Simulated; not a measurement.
# Charge state +2 of Co_Li in LiF (Fm-3m)

Aim: the structure, spin and electronic states of Co_Li in LiF (Fm-3m) with charge +2. The model is a cell of 54 host atoms with 1 Li taken out and 1 Co put in.

Main program and level: unnamed code; plane-wave PAW DFT, PBEsol; relaxation and single points of a defect supercell at fixed charge in a uniform background.

### 1. The structure

The cell holds 54 atoms: 26 Li, 27 F and 1 Co. Cell: a = 8.499 Å, b = 8.499 Å, c = 8.499 Å, α = 60.0°, β = 60.0°, γ = 60.0°. It derives from LiF (space group Fm-3m). Nearest the centre at fractional (0.667, 0.667, 0.333): Co51 at 0.00 Å, F28 at 2.00 Å, F34 at 2.00 Å, F32 at 2.00 Å, F44 at 2.00 Å, F46 at 2.00 Å, F50 at 2.00 Å, Li13 at 2.83 Å. The cell carries charge +2.

Screening for the image-charge correction: ε∞ = 2.09, ε0 = 9.46, from a response run on this crystal (DFPT, PBEsol) at that run's own cell.

The cell's shortest repeat is 8.5 Å.

The run is spin-polarised, with the moment locked to 4 μB.

### 2. Relaxation, PBEsol

Each atom starts 0.05 Å or so off its site in a random direction: a symmetric start keeps its symmetry, and would miss off-centre moves and Jahn–Teller distortions. Forces are taken at one point at (¼, ¼, ¼). The cell holds 2 electrons fewer than the neutral one, with a uniform background that keeps it neutral on the whole. The moment is locked at 4 μB to get this spin state; other moments, where tried, are runs of their own.

File qp2_M4.relax/input.yaml:

```yaml
crystal:
  lattice:
    - [0.0, 6.00988155, 6.00988155]
    - [6.00988155, 0.0, 6.00988155]
    - [6.00988155, 6.00988155, 0.0]
  atoms:
    - { symbol: Li, position: [0.0, 0.0, 0.0] }
    - { symbol: F, position: [0.16666667, 0.16666667, 0.16666667] }
    - { symbol: Li, position: [0.0, 0.0, 0.33333333] }
    - { symbol: F, position: [0.16666667, 0.16666667, 0.5] }
    - { symbol: Li, position: [0.0, 0.0, 0.66666667] }
    - { symbol: F, position: [0.16666667, 0.16666667, 0.83333333] }
    - { symbol: Li, position: [0.0, 0.33333333, 0.0] }
    - { symbol: F, position: [0.16666667, 0.5, 0.16666667] }
    - { symbol: Li, position: [0.0, 0.33333333, 0.33333333] }
    - { symbol: F, position: [0.16666667, 0.5, 0.5] }
    - { symbol: Li, position: [0.0, 0.33333333, 0.66666667] }
    - { symbol: F, position: [0.16666667, 0.5, 0.83333333] }
    - { symbol: Li, position: [0.0, 0.66666667, 0.0] }
    - { symbol: F, position: [0.16666667, 0.83333333, 0.16666667] }
    - { symbol: Li, position: [0.0, 0.66666667, 0.33333333] }
    - { symbol: F, position: [0.16666667, 0.83333333, 0.5] }
    - { symbol: Li, position: [0.0, 0.66666667, 0.66666667] }
    - { symbol: F, position: [0.16666667, 0.83333333, 0.83333333] }
    - { symbol: Li, position: [0.33333333, 0.0, 0.0] }
    - { symbol: F, position: [0.5, 0.16666667, 0.16666667] }
    - { symbol: Li, position: [0.33333333, 0.0, 0.33333333] }
    - { symbol: F, position: [0.5, 0.16666667, 0.5] }
    - { symbol: Li, position: [0.33333333, 0.0, 0.66666667] }
    - { symbol: F, position: [0.5, 0.16666667, 0.83333333] }
    - { symbol: Li, position: [0.33333333, 0.33333333, 0.0] }
    - { symbol: F, position: [0.5, 0.5, 0.16666667] }
    - { symbol: Li, position: [0.33333333, 0.33333333, 0.33333333] }
    - { symbol: F, position: [0.5, 0.5, 0.5] }
    - { symbol: Li, position: [0.33333333, 0.33333333, 0.66666667] }
    - { symbol: F, position: [0.5, 0.5, 0.83333333] }
    - { symbol: Li, position: [0.33333333, 0.66666667, 0.0] }
    - { symbol: F, position: [0.5, 0.83333333, 0.16666667] }
    - { symbol: Li, position: [0.33333333, 0.66666667, 0.33333333] }
    - { symbol: F, position: [0.5, 0.83333333, 0.5] }
    - { symbol: Li, position: [0.33333333, 0.66666667, 0.66666667] }
    - { symbol: F, position: [0.5, 0.83333333, 0.83333333] }
    - { symbol: Li, position: [0.66666667, 0.0, 0.0] }
    - { symbol: F, position: [0.83333333, 0.16666667, 0.16666667] }
    - { symbol: Li, position: [0.66666667, 0.0, 0.33333333] }
    - { symbol: F, position: [0.83333333, 0.16666667, 0.5] }
    - { symbol: Li, position: [0.66666667, 0.0, 0.66666667] }
    - { symbol: F, position: [0.83333333, 0.16666667, 0.83333333] }
    - { symbol: Li, position: [0.66666667, 0.33333333, 0.0] }
    - { symbol: F, position: [0.83333333, 0.5, 0.16666667] }
    - { symbol: Li, position: [0.66666667, 0.33333333, 0.33333333] }
    - { symbol: F, position: [0.83333333, 0.5, 0.5] }
    - { symbol: Li, position: [0.66666667, 0.33333333, 0.66666667] }
    - { symbol: F, position: [0.83333333, 0.5, 0.83333333] }
    - { symbol: Li, position: [0.66666667, 0.66666667, 0.0] }
    - { symbol: F, position: [0.83333333, 0.83333333, 0.16666667] }
    - { symbol: Co, position: [0.66666667, 0.66666667, 0.33333333], spin: 4.0 }
    - { symbol: F, position: [0.83333333, 0.83333333, 0.5] }
    - { symbol: Li, position: [0.66666667, 0.66666667, 0.66666667] }
    - { symbol: F, position: [0.83333333, 0.83333333, 0.83333333] }
  host:
    repeats: [3, 3, 3]
    atoms:
      - { symbol: Li, position: [0.0, 0.0, 0.0] }
      - { symbol: F, position: [0.5, 0.5, 0.5] }
total_charge: 2
basis:
  ecutwfc: 420
  xc_grid: 2
hamiltonian:
  xc: pbesol
  pseudopotentials: { kind: paw, paw: { folder: soft_1 }, xc_functional: pbe }
kpoints:
  mp_grid: { grid: [1, 1, 1], shift: [0.25, 0.25, 0.25] }
magnetization:
  spin_polarized: true
  initial_magnetization: 4
  spin_locking: { lock_magnetization: hard }
scf:
  occupations: { method: fixed }
  max_iter: 80
output:
  forces: true
  charged_corrections:
    epsilon: 2.09
    static_epsilon: 9.46
    defect_position: [0.666667, 0.666667, 0.333333]
relax:
  f_tol: 0.02
  max_steps: 80
  random_displacement: { amplitude: 0.05, seed: 2320 }
checkpoint:
  write: "../qp2_M4.relax.run"
  compress: false
  write_wavefunctions: true
  write_every: 100000
```

Started as:

```sh
$ dft run input.yaml --threads 4 --pin off --max-ram 7536MiB --backend cpu --events-out ev --progress --plain --runs-dir out
```

Numbers of over 12 decimals in the logs are rounded to 6 here.

What it wrote:

```text
[... repeated set-up lines and file paths are left out, and long positions are rounded to six places ...]
Engine: dft, aarch64-unknown-linux-gnu
Pseudopotentials: kind: paw
Pseudopotential: Li, paw, valence charge 3, recommended cutoff 420 eV (normal), soft_1/Li.paw
Pseudopotential: F, paw, valence charge 7, recommended cutoff 420 eV (normal), soft_1/F.paw
Pseudopotential: Co, paw, valence charge 17, recommended cutoff 420 eV (normal), soft_1/Co.paw
Functional definition: PBEsol
  exchange = pbesol_x
  correlation = pbesol_c
Crystal: 54 atoms, lattice volume = 434.138 Å³
Basis set: ecut = 420 eV, 8441 PW (Γ), exchange–correlation on 120×120×120 points (8 copies of the dense FFT grid, shifted against one another)
Bands: 197, of which v1, the nominal top of the filled ones, is band 141 counted from 1 (140 counted from 0)
Symmetry: 1 space group operations
k-points: 1
Non-local potential: Li, projectors of the file, l = 0: 3, l = 1: 2, l = 2: 1
Non-local potential: F, projectors of the file, l = 0: 2, l = 1: 2, l = 2: 1
Non-local potential: Co, projectors of the file, l = 0: 3, l = 1: 2, l = 2: 3, l = 3: 1
PAW form: soft (Blöchl's): semilocal exchange-correlation on the pseudo side does not see the compensation charge
PAW frozen core: F, regenerated for the run's functional, and the local potential with it (the file was generated under x = pbe(κ = 0.804, μ = 0.219515), c = pbe(β = 0.066725))
PAW frozen core: Co, regenerated for the run's functional, and the local potential with it (the file was generated under x = pbe(κ = 0.804, μ = 0.219515), c = pbe(β = 0.066725))
PAW one-centre angular grid: Li, 110 points (default); XC on 64 Gauss nodes
PAW one-centre angular grid: F, 110 points (default); XC on 64 Gauss nodes
PAW one-centre angular grid: Co, 590 points (default); XC on 64 Gauss nodes
Initial density: superposition of atomic densities (chi_scale 0.1, normalization cell, long waves kept (reshape's long-wave potential 0.74 eV rms))
Starting moments: Σ|m| = 4 μB on 1 of 54 sites
Initial wavefunctions: pseudopotential atomic-orbital guess
Functional: x = pbesol(κ = 0.804, μ = 0.123457), c = pbesol(β = 0.046)
SCF iter   1: F=—  HF=-32127.310800 eV  |F-HF|=—  |Δ(HF+E_count)|=         —  Δρ=2.18e-1 (↑5.29e-2 ↓2.18e-1)  dr2=2.87e2  dr2_m=3.02e1  M=4.000 μB ∫|m|=4.242 μB  β_m=0.30  ethr=3.10e-3  ⟨swp⟩=5.0  Hψ=1286  notcnv=0  defer=100
preconditioner: auto → Resta (q_TF=auto, 2.539 Å⁻¹)  ε∞=2.9  [insulator: Δε(μ)=0.047 eV  Ē_g=19.410 eV  n_scr=112 (ndim 8)  ℏωp=26.6 eV  f_vac=0.000  ε∞_Penn≈2.9]
spin=Collinear: Resta preconditioning applied to the charge; magnetization (m = ρ↑ − ρ↓) channel mixes plain (no charge-response kernel on spin).
SCF iter   2: F=—  HF=-32071.033773 eV  |F-HF|=—  |Δ(HF+E_count)|=    5.63e1  Δρ=5.75e-2 (↑2.71e-2 ↓5.75e-2)  dr2=1.65e1  dr2_m=1.90e0  M=4.000 μB ∫|m|=4.160 μB  β_m=0.27  ethr=3.10e-3  ⟨swp⟩=4.0  Hψ=1010  notcnv=0  defer=106
SCF iter   3: F=—  HF=-32068.560674 eV  |F-HF|=—  |Δ(HF+E_count)|=    2.47e0  Δρ=2.88e-2 (↑1.95e-2 ↓2.88e-2)  dr2=5.74e0  dr2_m=4.89e-1  M=4.000 μB ∫|m|=4.100 μB  β_m=0.60  ethr=3.10e-3  ⟨swp⟩=2.5  Hψ=700  notcnv=0  defer=108
SCF iter   4: F=—  HF=-32069.398151 eV  |F-HF|=—  |Δ(HF+E_count)|=   8.37e-1  Δρ=3.56e-2 (↑1.30e-2 ↓3.56e-2)  dr2=5.40e0  dr2_m=1.23e0  M=4.000 μB ∫|m|=4.123 μB  β_m=0.62  ethr=2.03e-3  ⟨swp⟩=2.5  Hψ=591  notcnv=0  defer=105
SCF iter   5: F=—  HF=-32069.578348 eV  |F-HF|=—  |Δ(HF+E_count)|=   1.80e-1  Δρ=2.25e-2 (↑4.15e-3 ↓2.25e-2)  dr2=2.42e0  dr2_m=4.20e-1  M=4.000 μB ∫|m|=4.103 μB  β_m=0.74  ethr=1.91e-3  ⟨swp⟩=2.0  Hψ=502  notcnv=0  defer=106
SCF iter   6: F=—  HF=-32069.648810 eV  |F-HF|=—  |Δ(HF+E_count)|=   7.05e-2  Δρ=6.05e-2 (↑3.43e-3 ↓6.05e-2)  dr2=1.87e1  dr2_m=3.66e0  M=4.000 μB ∫|m|=4.098 μB  β_m=0.55  ethr=8.58e-4  ⟨swp⟩=2.5  Hψ=615  notcnv=0  defer=107  recentre
SCF iter   7: F=—  HF=-32069.837372 eV  |F-HF|=—  |Δ(HF+E_count)|=   1.89e-1  Δρ=2.28e-2 (↑2.46e-3 ↓2.28e-2)  dr2=2.72e0  dr2_m=4.40e-1  M=4.000 μB ∫|m|=4.126 μB  β_m=0.50  ethr=8.58e-4  ⟨swp⟩=2.0  Hψ=472  notcnv=0  defer=106
SCF iter   8: F=—  HF=-32069.668971 eV  |F-HF|=—  |Δ(HF+E_count)|=   1.68e-1  Δρ=1.75e-2 (↑6.23e-4 ↓1.75e-2)  dr2=1.60e0  dr2_m=2.89e-1  M=4.000 μB ∫|m|=4.121 μB  β_m=0.64  ethr=8.58e-4  ⟨swp⟩=2.0  Hψ=413  notcnv=0  defer=101
SCF iter   9: F=—  HF=-32069.524613 eV  |F-HF|=—  |Δ(HF+E_count)|=   1.44e-1  Δρ=1.01e-2 (↑3.69e-4 ↓1.01e-2)  dr2=5.55e-1  dr2_m=1.03e-1  M=4.000 μB ∫|m|=4.104 μB  β_m=0.79  ethr=5.67e-4  ⟨swp⟩=2.0  Hψ=300  notcnv=0  defer=104
SCF iter  10: F=—  HF=-32069.530319 eV  |F-HF|=—  |Δ(HF+E_count)|=   5.71e-3  Δρ=4.26e-2 (↑4.31e-4 ↓4.26e-2)  dr2=9.12e0  dr2_m=1.80e0  M=4.000 μB ∫|m|=4.110 μB  β_m=0.89  ethr=1.97e-4  ⟨swp⟩=2.0  Hψ=413  notcnv=0  defer=108  recentre
SCF iter  11: F=—  HF=-32069.488078 eV  |F-HF|=—  |Δ(HF+E_count)|=   4.22e-2  Δρ=6.53e-3 (↑4.20e-4 ↓6.53e-3)  dr2=2.28e-1  dr2_m=4.14e-2  M=4.000 μB ∫|m|=4.093 μB  β_m=0.74  ethr=1.97e-4  ⟨swp⟩=2.0  Hψ=299  notcnv=0  defer=104
SCF iter  12: F=—  HF=-32069.500509 eV  |F-HF|=—  |Δ(HF+E_count)|=   1.24e-2  Δρ=9.24e-3 (↑2.48e-4 ↓9.24e-3)  dr2=4.34e-1  dr2_m=8.60e-2  M=4.000 μB ∫|m|=4.099 μB  β_m=0.60  ethr=8.10e-5  ⟨swp⟩=1.5  Hψ=297  notcnv=0  defer=104
SCF iter  13: F=—  HF=-32069.479762 eV  |F-HF|=—  |Δ(HF+E_count)|=   2.07e-2  Δρ=3.85e-3 (↑1.03e-4 ↓3.85e-3)  dr2=7.59e-2  dr2_m=1.45e-2  M=4.000 μB ∫|m|=4.087 μB  β_m=0.67  ethr=8.10e-5  ⟨swp⟩=2.0  Hψ=351  notcnv=0  defer=103
SCF iter  14: F=—  HF=-32069.481136 eV  |F-HF|=—  |Δ(HF+E_count)|=   1.37e-3  Δρ=5.93e-3 (↑1.40e-4 ↓5.93e-3)  dr2=1.78e-1  dr2_m=3.47e-2  M=4.000 μB ∫|m|=4.090 μB  β_m=0.53  ethr=2.69e-5  ⟨swp⟩=1.0  Hψ=357  notcnv=0  defer=101  recentre
SCF iter  15: F=—  HF=-32069.479154 eV  |F-HF|=—  |Δ(HF+E_count)|=   1.98e-3  Δρ=3.87e-3 (↑6.65e-5 ↓3.87e-3)  dr2=7.70e-2  dr2_m=1.50e-2  M=4.000 μB ∫|m|=4.087 μB  β_m=0.51  ethr=2.69e-5  ⟨swp⟩=2.0  Hψ=298  notcnv=0  defer=101
SCF iter  16: F=—  HF=-32069.479528 eV  |F-HF|=—  |Δ(HF+E_count)|=   3.74e-4  Δρ=9.70e-3 (↑3.27e-5 ↓9.70e-3)  dr2=4.54e-1  dr2_m=9.36e-2  M=4.000 μB ∫|m|=4.084 μB  β_m=0.75  ethr=2.69e-5  ⟨swp⟩=1.0  Hψ=295  notcnv=0  defer=99  recentre
SCF iter  17: F=—  HF=-32069.483973 eV  |F-HF|=—  |Δ(HF+E_count)|=   4.45e-3  Δρ=2.34e-2 (↑7.58e-5 ↓2.34e-2)  dr2=2.69e0  dr2_m=5.45e-1  M=4.000 μB ∫|m|=4.095 μB  β_m=0.18  ethr=2.69e-5  ⟨swp⟩=1.0  Hψ=295  notcnv=0  defer=99
SCF iter  18: F=—  HF=-32069.479199 eV  |F-HF|=—  |Δ(HF+E_count)|=   4.77e-3  Δρ=6.65e-3 (↑7.56e-5 ↓6.65e-3)  dr2=2.14e-1  dr2_m=4.41e-2  M=4.000 μB ∫|m|=4.084 μB  β_m=0.16  ethr=2.69e-5  ⟨swp⟩=1.0  Hψ=295  notcnv=0  defer=101
[...]
relax step  25: F+E_penalty+E_count = -32071.12987698 eV  Δ(F+E_penalty+E_count) = +2.208e-5 eV  max|allowed force component| = 2.080e-2 eV/Å  Δτ_max = 0.0058 Å  (13 SCF iters, rejected (line search))
SCF iter   1: F=—  HF=-32071.129311 eV  |F-HF|=—  |Δ(HF+E_count)|=         —  Δρ=2.87e-4 (↑1.37e-4 ↓2.87e-4)  dr2=1.80e-4  dr2_m=6.67e-5  M=4.000 μB ∫|m|=4.066 μB  β_m=0.30  ethr=6.75e-7  ⟨swp⟩=4.0  Hψ=728  notcnv=0  defer=108
SCF iter   2: F=—  HF=-32071.129319 eV  |F-HF|=—  |Δ(HF+E_count)|=   8.03e-6  Δρ=2.12e-4 (↑9.67e-5 ↓2.12e-4)  dr2=8.79e-5  dr2_m=3.80e-5  M=4.000 μB ∫|m|=4.066 μB  β_m=0.65  ethr=6.39e-8  ⟨swp⟩=1.0  Hψ=410  notcnv=0  defer=99
SCF iter   3: F=—  HF=-32071.129931 eV  |F-HF|=—  |Δ(HF+E_count)|=   6.12e-4  Δρ=1.45e-4 (↑3.56e-5 ↓1.45e-4)  dr2=4.39e-5  dr2_m=1.83e-5  M=4.000 μB ∫|m|=4.066 μB  β_m=0.73  ethr=3.12e-8  ⟨swp⟩=2.0  Hψ=577  notcnv=0  defer=99
SCF iter   4: F=—  HF=-32071.129934 eV  |F-HF|=—  |Δ(HF+E_count)|=   3.17e-6  Δρ=9.56e-5 (↑1.72e-5 ↓9.56e-5)  dr2=1.16e-5  dr2_m=8.60e-6  M=4.000 μB ∫|m|=4.066 μB  β_m=0.86  ethr=1.56e-8  ⟨swp⟩=2.0  Hψ=577  notcnv=0  defer=100
SCF iter   5: F=—  HF=-32071.129943 eV  |F-HF|=—  |Δ(HF+E_count)|=   9.03e-6  Δρ=6.27e-5 (↑1.87e-5 ↓6.27e-5)  dr2=1.04e-5  dr2_m=3.07e-6  M=4.000 μB ∫|m|=4.066 μB  β_m=0.71  ethr=4.11e-9  ⟨swp⟩=2.0  Hψ=577  notcnv=0  defer=101
SCF iter   6: F=—  HF=-32071.129950 eV  |F-HF|=—  |Δ(HF+E_count)|=   7.19e-6  Δρ=7.13e-5 (↑1.85e-5 ↓7.13e-5)  dr2=2.50e-5  dr2_m=3.13e-6  M=4.000 μB ∫|m|=4.066 μB  β_m=0.67  ethr=3.69e-9  ⟨swp⟩=2.0  Hψ=579  notcnv=0  defer=103
SCF iter   7: F=—  HF=-32071.129947 eV  |F-HF|=—  |Δ(HF+E_count)|=   3.44e-6  Δρ=3.15e-5 (↑5.97e-6 ↓3.15e-5)  dr2=1.79e-6  dr2_m=8.96e-7  M=4.000 μB ∫|m|=4.066 μB  β_m=0.51  ethr=3.69e-9  ⟨swp⟩=2.0  Hψ=577  notcnv=0  defer=103
SCF iter   8: F=—  HF=-32071.129948 eV  |F-HF|=—  |Δ(HF+E_count)|=   9.68e-7  Δρ=1.94e-5 (↑6.43e-6 ↓1.94e-5)  dr2=7.21e-7  dr2_m=3.18e-7  M=4.000 μB ∫|m|=4.066 μB  β_m=0.88  ethr=6.35e-10  ⟨swp⟩=2.5  Hψ=659  notcnv=0  defer=103
SCF iter   9: F=—  HF=-32071.129948 eV  |F-HF|=—  |Δ(HF+E_count)|=   3.63e-7  Δρ=1.61e-5 (↑3.74e-6 ↓1.61e-5)  dr2=4.89e-7  dr2_m=2.32e-7  M=4.000 μB ∫|m|=4.066 μB  β_m=0.94  ethr=2.56e-10  ⟨swp⟩=2.5  Hψ=659  notcnv=0  defer=103
SCF iter  10: F=—  HF=-32071.129949 eV  |F-HF|=—  |Δ(HF+E_count)|=   2.15e-7  Δρ=1.05e-5 (↑5.15e-6 ↓1.05e-5)  dr2=4.12e-7  dr2_m=7.05e-8  M=4.000 μB ∫|m|=4.066 μB  β_m=0.87  ethr=1.73e-10  ⟨swp⟩=2.5  Hψ=657  notcnv=0  defer=103
SCF iter  11: F=-32071.129948 eV  HF=-32071.129949 eV  |F-HF|=5.50e-8  |Δ(HF+E_count)|=   2.07e-8  Δρ=3.84e-6 (↑2.40e-6 ↓3.84e-6)  dr2=7.80e-8  dr2_m=7.07e-9  M=4.000 μB ∫|m|=4.066 μB  ethr=3.55e-11  ⟨swp⟩=2.0  Hψ=1261  notcnv=0
SCF 26 converged in 11 iterations: F = -32071.129948 eV  dr2 = 7.80e-8
relax step  26: F+E_penalty+E_count = -32071.12994845 eV  Δ(F+E_penalty+E_count) = -4.939e-5 eV  max|allowed force component| = 4.220e-3 eV/Å  Δτ_max = 0.0028 Å  (11 SCF iters, accepted)
NSCF: frozen V_eff on 1 k-points
the band table was solved once a step of the walk had ended and its energy, with any forces and stress, was formed, with the checks that follow a solve (1859 applications of the Hamiltonian). They found nothing against the state; [...]
SCF converged after 11 iterations
Stability checked in part: among states of this total moment the steps that led to this state did not find it unstable. No probe was made; neither looks for a lower state of another moment (fixed_total_moment; see scf.lower_state_search)
Magnetization: 4.0000 μB (143.0000 up, 139.0000 down)
Absolute magnetization: 4.0662 μB (∫|ρ↑−ρ↓|, with the PAW one-centre terms)
Spin contamination: 0.0033 ħ² per cell (⟨S²⟩ above its minimum at these occupations)
Per-site moments (μB) at R_I (Å): [(0.000593604, 0.800799), (0.00194048, 0.789306), (-3.9200997297982e-6, 0.828095), [... 51 left out ...]
Free energy (F): -32071.129948 eV
Harris-Foulkes:  -32071.129949 eV  (|F-HF|=5.50e-8)
Internal energy: -32071.129948 eV  (E = F + TS)
E sigma→0 (E₀):  -32071.129948 eV
Fermi energy:    2.696041 (↑ 2.146355, ↓ 2.696041) eV
--- Per-component energies (eV) ---
  E_band       = -3499.393184
  E_kinetic    = 6067.087703
  E_local      = -22069.570490  (includes V_loc(G=0)·N_el)
  E_nonlocal   = 2286.571668
  E_hartree    = 8110.942983
  E_xc         = -2381.170415
  E_vxc        = -3075.700862  (∫ρ·V_xc dr)
  E_paw        = -7469.778792  (= ΣΔE_a)
  E_vpaw       = -2929.686798  (= ΣTr[D̂ρ^β])
  E_aug_tail   = 0.025554  (compensation charges beyond the density's cutoff)
  E_ewald      = -16616.572530
  E_core_change = 1.334371  (= ΣΔE_core)
  E_smearing   = -0.000000  (= −TS)
  E_closure    = 0.000000  (closes the sum)
  E_deformation_potential = 32.237525  (in the stress; not in F)
  Σ components = -32071.129948   (vs F -32071.129948, Δ=0.00e0)
--- Forces (eV/Å), atoms counted from 1 ---
  atom   1  Li     0.00019842    -0.00020052     0.00093451
  atom   2  F      0.00018622    -0.00002984    -0.00026013
  [... 25 atoms left out ...]
  atom  28  F     -0.00060126     0.00034067     0.00215624
  [... 3 atoms left out ...]
  atom  32  F      0.00116686     0.00271109    -0.00010535
  [... 1 atom left out ...]
  atom  34  F     -0.00302315    -0.00070000     0.00002423
  atom  35  Li    -0.00066182     0.00015195    -0.00006238
  [... 8 atoms left out ...]
  atom  44  F      0.00138003     0.00141008    -0.00144041
  [... 1 atom left out ...]
  atom  46  F     -0.00095674    -0.00418919    -0.00048192
  atom  47  Li    -0.00008579    -0.00067515     0.00013933
  [... 2 atoms left out ...]
  atom  50  F      0.00035372     0.00017072     0.00395121
  atom  51  Co     0.00158407     0.00057639    -0.00421938
  [... 1 atom left out ...]
  atom  53  Li    -0.00033452    -0.00018402     0.00009357
  [... 1 atom left out ...]
  max |Σ_I F_I| component: 5.16e-5 eV/Å
--- Charged-cell corrections in eV (Makov–Payne, q = +2.000 e, ε = 9.460) ---
  F (periodic)     = -32071.129948  (uncorrected; the corrections below are reported, never added to it)
  E_corr1          = +1.161237  (monopole, q²α_M/2εL)
  F Makov-Payne    = -32069.968711  (F + E_corr1; no measured alignment; for a localised charge, not one spread in a band: unchecked)
  no potential alignment in this run, which stands beside a crystal: run the host's input off dft write-host-input, and read the two finished runs by dft place-levels (neither reads a slab, a wire or a sheet, whose cell leaves a vacuum)
--- Band table (eV) ---
  k-point 0 ↑: bands = ["-95.3243", "-59.7083", "-58.1802", "-58.0646", [... 189 left out ...] "18.8135", "18.8538", "18.9064", "18.9918"]
  k-point 0 ↓: bands = ["-91.4433", "-55.3396", "-54.6774", "-54.6209", [... 189 left out ...] "18.8324", "18.8870", "18.9260", "19.0508"]
--- Relaxed structure (26 steps of the walk, 19 accepted, 0 SCFs on fresh bases) ---
  F+E_penalty+E_count = -32071.12994845 eV   max|allowed force component| = 4.220e-3 eV/Å
  atoms:
    - { symbol: Li, position: [0.005817, 0.004379, -0.006139] }
    - { symbol: F, position: [0.165997, 0.167293, 0.164441] }
    [... 25 atoms left out ...]
    - { symbol: F, position: [0.505643, 0.504960, 0.494336] }
    [... 3 atoms left out ...]
    - { symbol: F, position: [0.505700, 0.827809, 0.171273] }
    [... 1 atom left out ...]
    - { symbol: F, position: [0.510060, 0.821767, 0.488414] }
    - { symbol: Li, position: [0.318386, 0.663705, 0.681283] }
    [... 8 atoms left out ...]
    - { symbol: F, position: [0.824504, 0.510170, 0.176370] }
    [... 1 atom left out ...]
    - { symbol: F, position: [0.828880, 0.504076, 0.493542] }
    - { symbol: Li, position: [0.667294, 0.318724, 0.679648] }
    [... 2 atoms left out ...]
    - { symbol: F, position: [0.828863, 0.826911, 0.170516] }
    - { symbol: Co, position: [0.667284, 0.665938, 0.332410] }
    [... 1 atom left out ...]
    - { symbol: Li, position: [0.669653, 0.663713, 0.681164] }
    [... 1 atom left out ...]
```

It took 5.1 min on 4 threads of Arm Neoverse V1, shared host; peak memory 1.3 GiB.

(Continued in part 2 of 2.)

[Logs are printed without paths, hosts, clocks, repeated set-up lines and the standing remarks that a program may print on its own settings, such as how far it seeks lower states.]

[Hosts, paths, dates, database ids (printed as entryN), source tags and the programs' standing remarks are cut or masked in the printed files.]

[A defect's name tells the site on which it was built; relaxed atoms can leave that site.]

[For some hosts the program warned that the k-mesh of the response run may be too coarse for force constants and the static dielectric constant; such warnings are not shown here.]
